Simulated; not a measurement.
## AlH3 (R-3c): converging the G0W0 gap

Wanted: a G0W0 gap for AlH3 (R-3c) that is converged in bands and cutoff, or an estimate of the limit.

Method: G0W0 on r2SCAN, plane waves, PAW.

**1. The structure**

It takes space group R-3c (No. 167, trigonal). The conventional cell has a = 4.449 Å, b = 4.449 Å, c = 11.804 Å, α = 90.00°, β = 90.00°, γ = 120.00°. Nearest to Al lie 6 H at 1.72 Å. Nearest to H lie 2 Al at 1.72 Å. Farther neighbours are not listed.

The cell and positions come from the Crystallography Open Database and are kept as given unless a step says otherwise. The default PAW set here is soft_2. Its files were made with PBE.

**2. 99 empty bands, screening to 75 eV**

G0W0 replaces the xc potential by the self-energy, built once from these orbitals. Only a window of levels is corrected, while the sums run over the empty bands that the input names.

Contents of input.yaml:

```yaml
crystal:
  lattice:
    - [2.22465, 1.2844022764, 3.9345666667]
    - [-2.22465, 1.2844022764, 3.9345666667]
    - [0.0, -2.5688045527, 3.9345666667]
  atoms:
    - { symbol: Al, position: [0.0, 0.0, 0.0] }
    - { symbol: Al, position: [0.5, 0.5, 0.5] }
    - { symbol: H, position: [0.878, 0.622, 0.25] }
    - { symbol: H, position: [0.25, 0.878, 0.622] }
    - { symbol: H, position: [0.622, 0.25, 0.878] }
    - { symbol: H, position: [0.122, 0.378, 0.75] }
    - { symbol: H, position: [0.75, 0.122, 0.378] }
    - { symbol: H, position: [0.378, 0.75, 0.122] }
kpoints:
  mp_grid: { grid: [4, 4, 4] }
hamiltonian:
  xc: r2scan
scf:
  occupations: { method: fixed }
gw:
  n_empty_bands: 99
  ecut_chi: 75
  qp_bands: [v2, c2]
  qp_kpoints: band_edges
  screening: { model: contour_deformation }
```

On the command line:

```bash
$ dft run input.yaml --threads 3 --pin off --max-ram 64512MiB --backend cuda --events-out ev --progress --plain --runs-dir out --devices 1 --max-vram 24GiB  # rebuilt from the run's record
```

Numbers of over 12 decimals in the logs are rounded to 6 here.

The log of the run:

```text
GPUs: using 1 of 1 available (devices: 1).
Engine: dft, x86_64-unknown-linux-gnu
Pseudopotentials: kind: paw
Pseudopotential: Al, paw, valence charge 3, recommended cutoff 500 eV (meta_gga), Al.paw
Pseudopotential: H, paw, valence charge 1, recommended cutoff 500 eV (meta_gga), H.paw
Functional definition: r2SCAN
  parameter k0 = 0.174
  parameter k1 = 0.065
  parameter a1 = 4.9479
  exchange = r2scan_x(k0 = k0, k1 = k1, a1 = a1)
  correlation = r2scan_c
device memory: the entry about to start is reckoned to put 0.8 GiB on a device that reports 65.5 GiB free (of which the cap on the GPU budget leaves the run 24.0 GiB)
GPU FFT provider: cuFFT
GPU libraries: cuBLAS 13.8.2, cuFFT 12.4.0, cuSOLVER 12.3.4
Crystal: 8 atoms, lattice volume = 67.454 Å³
Basis set: ecut = 500 eV, 1701 PW (Γ), exchange–correlation on 144×144×144 points (64 copies of the dense FFT grid, shifted against one another)
Bands: 14, of which v1, the nominal top of the filled ones, is band 6 counted from 1 (5 counted from 0)
Symmetry: 12 space group operations
Space group: R-3c (ITA 167), of the structure as read, at distance tolerance 4.1e-5 Å
k-points: 13 of 64
Non-local potential: Al, projectors of the file, l = 0: 2, l = 1: 2, l = 2: 1
Non-local potential: H, projectors of the file, l = 0: 2, l = 1: 1
PAW form: soft (Blöchl's): semilocal exchange-correlation on the pseudo side does not see the compensation charge
PAW frozen core: Al, regenerated for the run's functional (the file was generated under x = pbe(κ = 0.804, μ = 0.219515), c = pbe(β = 0.066725))
PAW one-centre angular grid: Al, 302 points (default); XC on 160 Gauss nodes
PAW one-centre angular grid: H, 302 points (default); XC on 160 Gauss nodes
Initial density: superposition of atomic densities (neutral atoms: chi_scale 0, normalization atom), corrected by the library's trained network
Initial wavefunctions: pseudopotential atomic-orbital guess
GPU buffer pool allocated for 46656 grid points (all kernels)
GPU transforms: local potential and band sums: pruned to the plane-wave sphere, on 36×36×36
Functional: x = r2scan, c = r2scan; τ floored in thin density (d = 2e-4 eV/Å³)
SCF iter   1: F=—  HF=-1177.011571 eV  |F-HF|=—  |Δ(HF+E_count)|=         —  Δρ=4.14e-3  dr2=1.16e-2  dr2_τ=3.12e-2  ethr=1.77e-3  ⟨swp⟩=4.2  Hψ=956  notcnv=0  defer=63
preconditioner: auto → none  [insulator: Δε(μ)=2.806 eV  Ē_g=12.013 eV  n_scr=14 (ndim 8)  ℏωp=15.7 eV  f_vac=0.000  ε∞_Penn≈2.7]
SCF iter   2: F=—  HF=-1177.041457 eV  |F-HF|=—  |Δ(HF+E_count)|=   2.99e-2  Δρ=3.34e-3  dr2=6.81e-3  dr2_τ=5.96e-5  ethr=9.69e-5  ⟨swp⟩=2.1  Hψ=399  notcnv=0  defer=70
SCF iter   3: F=—  HF=-1177.041159 eV  |F-HF|=—  |Δ(HF+E_count)|=   2.99e-4  Δρ=2.08e-3  dr2=2.34e-3  dr2_τ=3.86e-5  ethr=5.67e-5  ⟨swp⟩=2.0  Hψ=234  notcnv=0  defer=78
SCF iter   4: F=—  HF=-1177.041673 eV  |F-HF|=—  |Δ(HF+E_count)|=   5.14e-4  Δρ=7.41e-4  dr2=2.87e-4  dr2_τ=4.26e-6  ethr=1.95e-5  ⟨swp⟩=3.0  Hψ=234  notcnv=0  defer=78
SCF iter   5: F=—  HF=-1177.041654 eV  |F-HF|=—  |Δ(HF+E_count)|=   1.89e-5  Δρ=6.93e-5  dr2=2.84e-6  dr2_τ=5.64e-8  ethr=2.39e-6  ⟨swp⟩=3.0  Hψ=232  notcnv=0  defer=62
SCF iter   6: F=-1177.041654 eV  HF=-1177.041653 eV  |F-HF|=1.07e-7  |Δ(HF+E_count)|=   4.02e-7  Δρ=1.38e-5  dr2=9.16e-8  dr2_τ=1.62e-9  ethr=8.33e-10  ⟨swp⟩=5.9  Hψ=1101  notcnv=0
SCF 1 converged in 6 iterations: F = -1177.041654 eV  dr2 = 9.16e-8
  greatest PAW one-centre occupation: 0.379 electrons in one spin orbital (limit 2), on the Al atom at site 1 (counted from 0), in its partial waves of l = 0
device memory: the entry about to start is reckoned to put 0.9 GiB on a device that reports 67.9 GiB free (of which the cap on the GPU budget leaves the run 24.0 GiB)
NSCF: frozen V_eff on 13 k-points, pencils in batches of 32, up to order 56
the band table was solved once the SCF had ended and its energy, with any forces and stress, was formed, with the checks that follow a solve (1163 applications of the Hamiltonian). They found nothing against the state; the energy, forces and stress were not computed again (output.eigenvalues in the input reference)
device memory: the entry about to start is reckoned to put 2.2 GiB on a device that reports 67.9 GiB free (of which the cap on the GPU budget leaves the run 24.0 GiB)
NSCF: frozen V_eff on 13 k-points
G₀W₀ screening: q 1/13
[... further progress lines ...]
device memory: the entry about to start is reckoned to put 0.4 GiB on a device that reports 66.5 GiB free (of which the cap on the GPU budget leaves the run 24.0 GiB)
NSCF: frozen V_eff on 1 k-points
device memory: the entry about to start is reckoned to put 0.4 GiB on a device that reports 63.5 GiB free (of which the cap on the GPU budget leaves the run 24.0 GiB)
NSCF: frozen V_eff on 1 k-points
device memory: the entry about to start is reckoned to put 0.4 GiB on a device that reports 63.4 GiB free (of which the cap on the GPU budget leaves the run 24.0 GiB)
NSCF: frozen V_eff on 1 k-points
SCF converged after 6 iterations
Free energy (F): -1177.041654 eV
Harris-Foulkes:  -1177.041653 eV  (|F-HF|=1.07e-7)
Internal energy: -1177.041654 eV  (E = F + TS)
E sigma→0 (E₀):  -1177.041654 eV
Fermi energy:    0.759845 eV
--- Per-component energies (eV) ---
  E_band       = -29.163005
  E_kinetic    = 134.896423
  E_local      = -95.186495  (includes V_loc(G=0)·N_el)
  E_nonlocal   = 27.111364
  E_hartree    = 24.986717
  E_xc         = -130.148556
  E_vxc        = -140.682963  (∫ρ·V_xc dr)
  E_paw        = -949.418341  (= ΣΔE_a)
  E_vpaw       = -11.058020  (= ΣTr[D̂ρ^β])
  E_aug_tail   = -0.002799  (compensation charges beyond the density's cutoff)
  E_vtau       = 5.787986  (kinetic-family band-sum trace: ∫τ·v_τ [+ j·A + Jᵃ·Aᵃ] dr)
  E_ewald      = -189.159750
  E_core_change = -0.120216  (= ΣΔE_core)
  E_smearing   = -0.000000  (= −TS)
  E_closure    = 0.000000  (closes the sum)
  Σ components = -1177.041654   (vs F -1177.041654, Δ=0.00e0)
--- Band table (eV; the first three rows and the last of 13) ---
  k-point 0: bands = [... 2 lower, -1.0295, -1.0295, 0.6783, 0.6783, 3.7250, 7.3563, 7.4027, 7.4027, ... 4 higher]
  k-point 1: bands = [... 2 lower, -1.4079, -1.1053, 0.0303, 0.2687, 4.7355, 6.5135, 7.3820, 7.8934, ... 4 higher]
  k-point 2: bands = [... 2 lower, -0.9543, -0.9543, -0.5907, -0.5907, 5.3978, 5.3978, 9.1016, 9.1016, ... 4 higher]
  k-point 12: bands = [... 2 lower, -0.4932, -0.4932, -0.4932, -0.4932, 6.3367, 6.3367, 9.8990, 9.8990, ... 4 higher]
--- G₀W₀: contour deformation, 6 samples at zero and on the imaginary axis and 2 off it, 64 q-points, 99 empty bands' worth ---
  eigenvalues of the whole cell's RPA ε∞ on this k-mesh (on a slab, of 1 + 4πα/V) = 3.6507, 3.6507, 3.8032; static W/v taken at q = 0 is 0.270328
  bands read: the sum over 105 bands ends inside a degenerate multiplet in 4 slots, whose members it reads at an even weight; the widest, k=2: bands 105 to 106 (counted from 1) at 1/2 each
  gw.qp_kpoints: band_edges: 11 of 13 stored k-points solved, in 1 pass; an edge of the gap read off the rows below is read off those points alone
    valence top: of the k-points left out ik 7 came nearest to being solved in a further pass, in band 5 (counted from 1, as in the quasiparticle table): it holds the edge there only if its correction is more favourable than any solved in that band by at least 0.521 eV; those differ by 0.152 eV
    conduction bottom: of the k-points left out ik 7 came nearest to being solved in a further pass, in band 7 (counted from 1, as in the quasiparticle table): it holds the edge there only if its correction is more favourable than any solved in that band by at least 1.303 eV; those differ by 0.299 eV
    ik  band        ε_KS         Σx   Σc(E_QP)       V_xc       Z   E_QP_lin       E_QP  E_QP is
     0     5      0.6783   -15.8667     2.3778   -12.5638  0.7924    -0.2560    -0.2467  root
     0     6      0.6783   -15.8667     2.3778   -12.5638  0.7924    -0.2560    -0.2467  root
     0     7      3.7250    -7.8247    -3.3439   -11.9249  0.8183     4.4856     4.4813  root
     0     8      7.3563    -3.5424    -3.8430    -7.8542  0.8253     7.8273     7.8252  root
     1     5      0.0303   -15.9421     2.5050   -12.4734  0.7871    -0.9443    -0.9333  root
     1     6      0.2687   -16.0051     2.4480   -12.6097  0.7893    -0.6888    -0.6786  root
     1     7      4.7355    -7.1879    -3.4652   -11.3886  0.8176     5.4753     5.4709  root
     1     8      6.5135    -5.5211    -3.7503    -9.9362  0.8177     7.1825     7.1783  root
     2     5     -0.5907   -16.1380     2.6358   -12.5088  0.7818    -1.5968    -1.5841  root
     2     6     -0.5907   -16.1380     2.6358   -12.5088  0.7818    -1.5968    -1.5841  root
     2     7      5.3978    -5.8271    -3.5716   -10.0441  0.8218     6.0467     6.0432  root
     2     8      5.3978    -5.8271    -3.5716   -10.0441  0.8218     6.0467     6.0432  root
     3     5     -1.1185   -15.9380     2.7552   -12.1638  0.7763    -2.1528    -2.1374  root
     3     6      0.7598   -15.6265     2.3031   -12.4080  0.7939    -0.1644    -0.1556  root
     3     7      5.7992    -7.6767    -3.5701   -12.0517  0.8103     6.6102     6.6042  root
     3     8      7.1699    -3.9172    -3.7518    -8.1406  0.8244     7.6436     7.6415  root
     4     5     -1.2379   -16.0349     2.7663   -12.2619  0.7749    -2.2598    -2.2447  root
     4     6      0.6010   -16.0610     2.3795   -12.7598  0.7918    -0.3298    -0.3206  root
     4     7      6.9072    -6.1193    -3.7607   -10.6005  0.8122     7.6330     7.6277  root
     4     8      7.4644    -4.9059    -3.8636    -9.3679  0.8155     8.0664     8.0627  root
     6     5     -2.3065   -16.5445     3.2103   -12.2574  0.7607    -3.4034    -3.3831  root
     6     6      0.7521   -15.2794     2.2303   -12.1376  0.7950    -0.1682    -0.1595  root
     6     7      6.9109    -4.5795    -3.6246    -8.7100  0.8230     7.4192     7.4169  root
     6     8      8.9093    -6.5081    -4.0273   -11.3650  0.7936     9.7494     9.7389  root
[...]
11     5      0.1080   -16.1436     2.4684   -12.7311  0.7878    -0.8463    -0.8361  root
    11     6      0.1080   -16.1436     2.4684   -12.7311  0.7878    -0.8463    -0.8361  root
    11     7      7.3213    -4.8942    -3.8325    -9.3401  0.8161     7.9385     7.9347  root
    11     8      7.3213    -4.8942    -3.8325    -9.3401  0.8161     7.9385     7.9347  root
    12     5     -0.4932   -16.2520     2.6476   -12.6168  0.7821    -1.4933    -1.4808  root
    12     6     -0.4932   -16.2520     2.6476   -12.6168  0.7821    -1.4933    -1.4808  root
    12     7      6.3367    -5.7619    -3.7594   -10.1770  0.8183     6.9965     6.9924  root
    12     8      6.3367    -5.7619    -3.7594   -10.1770  0.8183     6.9965     6.9924  root
```

Wall time 6.1 s (1 × NVIDIA H100 80GB HBM3 (shared by 3 runs) with 3 threads of AMD EPYC 7R13 (Zen 3), shared host); peak memory 1.2 GiB.

This step gave:

| Property | Result |
| --- | --- |
| bands summed | 105 |
| RPA ε∞ on this mesh (eigenvalues) | 3.651, 3.651, 3.803 |
| plane waves in the screening matrix | 101 |
| q-points in the mesh | 64 |
| G0W0 gap on the mesh | 4.637 eV |
| k of the valence top | 0, 0.25, 0.25 |
| k of the conduction bottom | 0, 0, 0 |
| starting gap on the mesh | 2.965 eV |
| Z at the valence top | 0.7939 |
| Z at the conduction bottom | 0.8183 |
| least direct G0W0 gap on the computed points | 4.728 eV |

The gap on the mesh goes from 2.97 eV to 4.64 eV, a correction of +1.67 eV. Between the two edge states, bare exchange in place of the xc potential would open the gap by 7.32 eV, and correlation takes back 5.65 eV.

**3. 281 empty bands, screening to 150 eV**

Another rung: the empty bands reach about as high as the screening cutoff, so the two stay in balance.

Changes to input.yaml since step 2:

```diff
@@ -21,4 +21,4 @@
 gw:
-  n_empty_bands: 99
-  ecut_chi: 75
+  n_empty_bands: 281
+  ecut_chi: 150
   qp_bands: [v2, c2]
```

The log of the run:

```text
GPUs: using 1 of 1 available (devices: 1).
[...]
GPU FFT provider: cuFFT
GPU libraries: cuBLAS 13.8.2, cuFFT 12.4.0, cuSOLVER 12.3.4
Crystal: 8 atoms, lattice volume = 67.454 Å³
Basis set: ecut = 500 eV, 1701 PW (Γ), exchange–correlation on 144×144×144 points (64 copies of the dense FFT grid, shifted against one another)
Bands: 14, of which v1, the nominal top of the filled ones, is band 6 counted from 1 (5 counted from 0)
Symmetry: 12 space group operations
[...]
k-points: 13 of 64
[...]
GPU buffer pool allocated for 46656 grid points (all kernels)
[...]
SCF iter   1: F=—  HF=-1177.011571 eV  |F-HF|=—  |Δ(HF+E_count)|=         —  Δρ=4.14e-3  dr2=1.16e-2  dr2_τ=3.12e-2  ethr=1.77e-3  ⟨swp⟩=4.2  Hψ=956  notcnv=0  defer=63
[...]
SCF iter   6: F=-1177.041654 eV  HF=-1177.041653 eV  |F-HF|=1.07e-7  |Δ(HF+E_count)|=   4.02e-7  Δρ=1.38e-5  dr2=9.16e-8  dr2_τ=1.62e-9  ethr=8.33e-10  ⟨swp⟩=5.9  Hψ=1101  notcnv=0
SCF 1 converged in 6 iterations: F = -1177.041654 eV  dr2 = 9.16e-8
[...]
NSCF: frozen V_eff on 13 k-points, pencils in batches of 32, up to order 56
[...]
NSCF: frozen V_eff on 13 k-points
G₀W₀ screening: q 1/13
[... further progress lines ...]
[...]
SCF converged after 6 iterations
Free energy (F): -1177.041654 eV
[...]
Internal energy: -1177.041654 eV  (E = F + TS)
E sigma→0 (E₀):  -1177.041654 eV
Fermi energy:    0.759845 eV
[...]
--- Band table (eV; the first three rows and the last of 13) ---
  k-point 0: bands = [... 2 lower, -1.0295, -1.0295, 0.6783, 0.6783, 3.7250, 7.3563, 7.4027, 7.4027, ... 4 higher]
  k-point 1: bands = [... 2 lower, -1.4079, -1.1053, 0.0303, 0.2687, 4.7355, 6.5135, 7.3820, 7.8934, ... 4 higher]
  k-point 2: bands = [... 2 lower, -0.9543, -0.9543, -0.5907, -0.5907, 5.3978, 5.3978, 9.1016, 9.1016, ... 4 higher]
  k-point 12: bands = [... 2 lower, -0.4932, -0.4932, -0.4932, -0.4932, 6.3367, 6.3367, 9.8990, 9.8990, ... 4 higher]
[...]
0     5      0.6783   -15.8667     2.0814   -12.5638  0.7886    -0.5597    -0.5431  root
     0     6      0.6783   -15.8667     2.0814   -12.5638  0.7886    -0.5597    -0.5431  root
     0     7      3.7250    -7.8247    -3.4720   -11.9249  0.8178     4.3561     4.3532  root
     0     8      7.3563    -3.5424    -3.9300    -7.8542  0.8250     7.7395     7.7381  root
     1     5      0.0303   -15.9421     2.2340   -12.4734  0.7837    -1.2227    -1.2042  root
     1     6      0.2687   -16.0051     2.1677   -12.6097  0.7857    -0.9766    -0.9589  root
     1     7      4.7355    -7.1879    -3.6011   -11.3886  0.8168     5.3379     5.3351  root
     1     8      6.5135    -5.5211    -3.8685    -9.9362  0.8171     7.0629     7.0601  root
[...]
12     5     -0.4932   -16.2520     2.3904   -12.6168  0.7789    -1.7584    -1.7380  root
    12     6     -0.4932   -16.2520     2.3904   -12.6168  0.7789    -1.7584    -1.7380  root
    12     7      6.3367    -5.7619    -3.8729   -10.1770  0.8178     6.8816     6.8789  root
    12     8      6.3367    -5.7619    -3.8729   -10.1770  0.8178     6.8816     6.8789  root
```

Wall time 8.4 s (1 × NVIDIA H100 80GB HBM3 (shared by 3 runs) with 3 threads); peak memory 1.4 GiB; 12 s of CPU time.

Numbers from this step:

```yaml
bands_summed: 287
rpa_eps_infinity_on_this_mesh_eigenvalues: 3.648, 3.648, 3.800
plane_waves_in_the_screening_matrix: 295
q_points_in_the_mesh: 64
g0w0_gap_on_the_mesh: 4.791 eV
k_of_the_valence_top: 0, -0.5, -0.5
k_of_the_conduction_bottom: 0, 0, 0
starting_gap_on_the_mesh: 2.965 eV
z_at_the_valence_top: 0.7915
z_at_the_conduction_bottom: 0.8178
least_direct_g0w0_gap_on_the_computed_points: 4.896 eV
```

Against the run with 4×4×4 mesh, 99 empty bands, screening to 75 eV, the gap moves by +0.15 eV.

**4. 605 empty bands, screening to 250 eV**

Changes to input.yaml since step 3:

```diff
@@ -21,4 +21,4 @@
 gw:
-  n_empty_bands: 281
-  ecut_chi: 150
+  n_empty_bands: 605
+  ecut_chi: 250.0
   qp_bands: [v2, c2]
```

The log of the run:

```text
GPUs: using 1 of 1 available (devices: 1).
[...]
GPU FFT provider: cuFFT
GPU libraries: cuBLAS 13.8.2, cuFFT 12.4.0, cuSOLVER 12.3.4
Crystal: 8 atoms, lattice volume = 67.454 Å³
Basis set: ecut = 500 eV, 1701 PW (Γ), exchange–correlation on 144×144×144 points (64 copies of the dense FFT grid, shifted against one another)
Bands: 14, of which v1, the nominal top of the filled ones, is band 6 counted from 1 (5 counted from 0)
[...]
1     8      6.5135    -5.5211    -3.9072    -9.9362  0.8170     7.0239     7.0215  root
[...]
12     5     -0.4932   -16.2520     2.2976   -12.6168  0.7783    -1.8544    -1.8307  root
    12     6     -0.4932   -16.2520     2.2976   -12.6168  0.7783    -1.8544    -1.8307  root
    12     7      6.3367    -5.7619    -3.9103   -10.1770  0.8177     6.8438     6.8415  root
    12     8      6.3367    -5.7619    -3.9103   -10.1770  0.8177     6.8438     6.8415  root
[key lines of the parts left out:]
SCF converged after 6 iterations
Free energy (F): -1177.041654 eV
Fermi energy:    0.759845 eV
```

Wall time 17 s (1 × NVIDIA H100 80GB HBM3 (shared by 3 runs) with 3 threads); peak memory 2.2 GiB.

This step gave:

```yaml
bands_summed: 611
rpa_eps_infinity_on_this_mesh_eigenvalues: 3.648, 3.648, 3.800
plane_waves_in_the_screening_matrix: 587
g0w0_gap_on_the_mesh: 4.848 eV
k_of_the_valence_top: 0, -0.5, -0.5
k_of_the_conduction_bottom: 0, 0, 0
starting_gap_on_the_mesh: 2.965 eV
least_direct_g0w0_gap_on_the_computed_points: 4.958 eV
```

Against the run with 4×4×4 mesh, 281 empty bands, screening to 150 eV, the gap moves by +0.06 eV.

[end of part 1 of 2]

[Paths, hosts, dates, memory and timing lines, banners, echoed tables and standing remarks are left out of the program output.]

[Logs are printed without paths, hosts, clocks, repeated set-up lines and the standing remarks that a program may print on its own settings, such as how far it seeks lower states.]

[Runs of the session that timed out or met a known fault of the program may be left out.]

[Cells called generated may have been cut or substituted from an entry of the Crystallography Open Database or the Materials Project.]

[Hosts, paths, dates, database ids (printed as entryN), source tags and the programs' standing remarks are cut or masked in the printed files.]
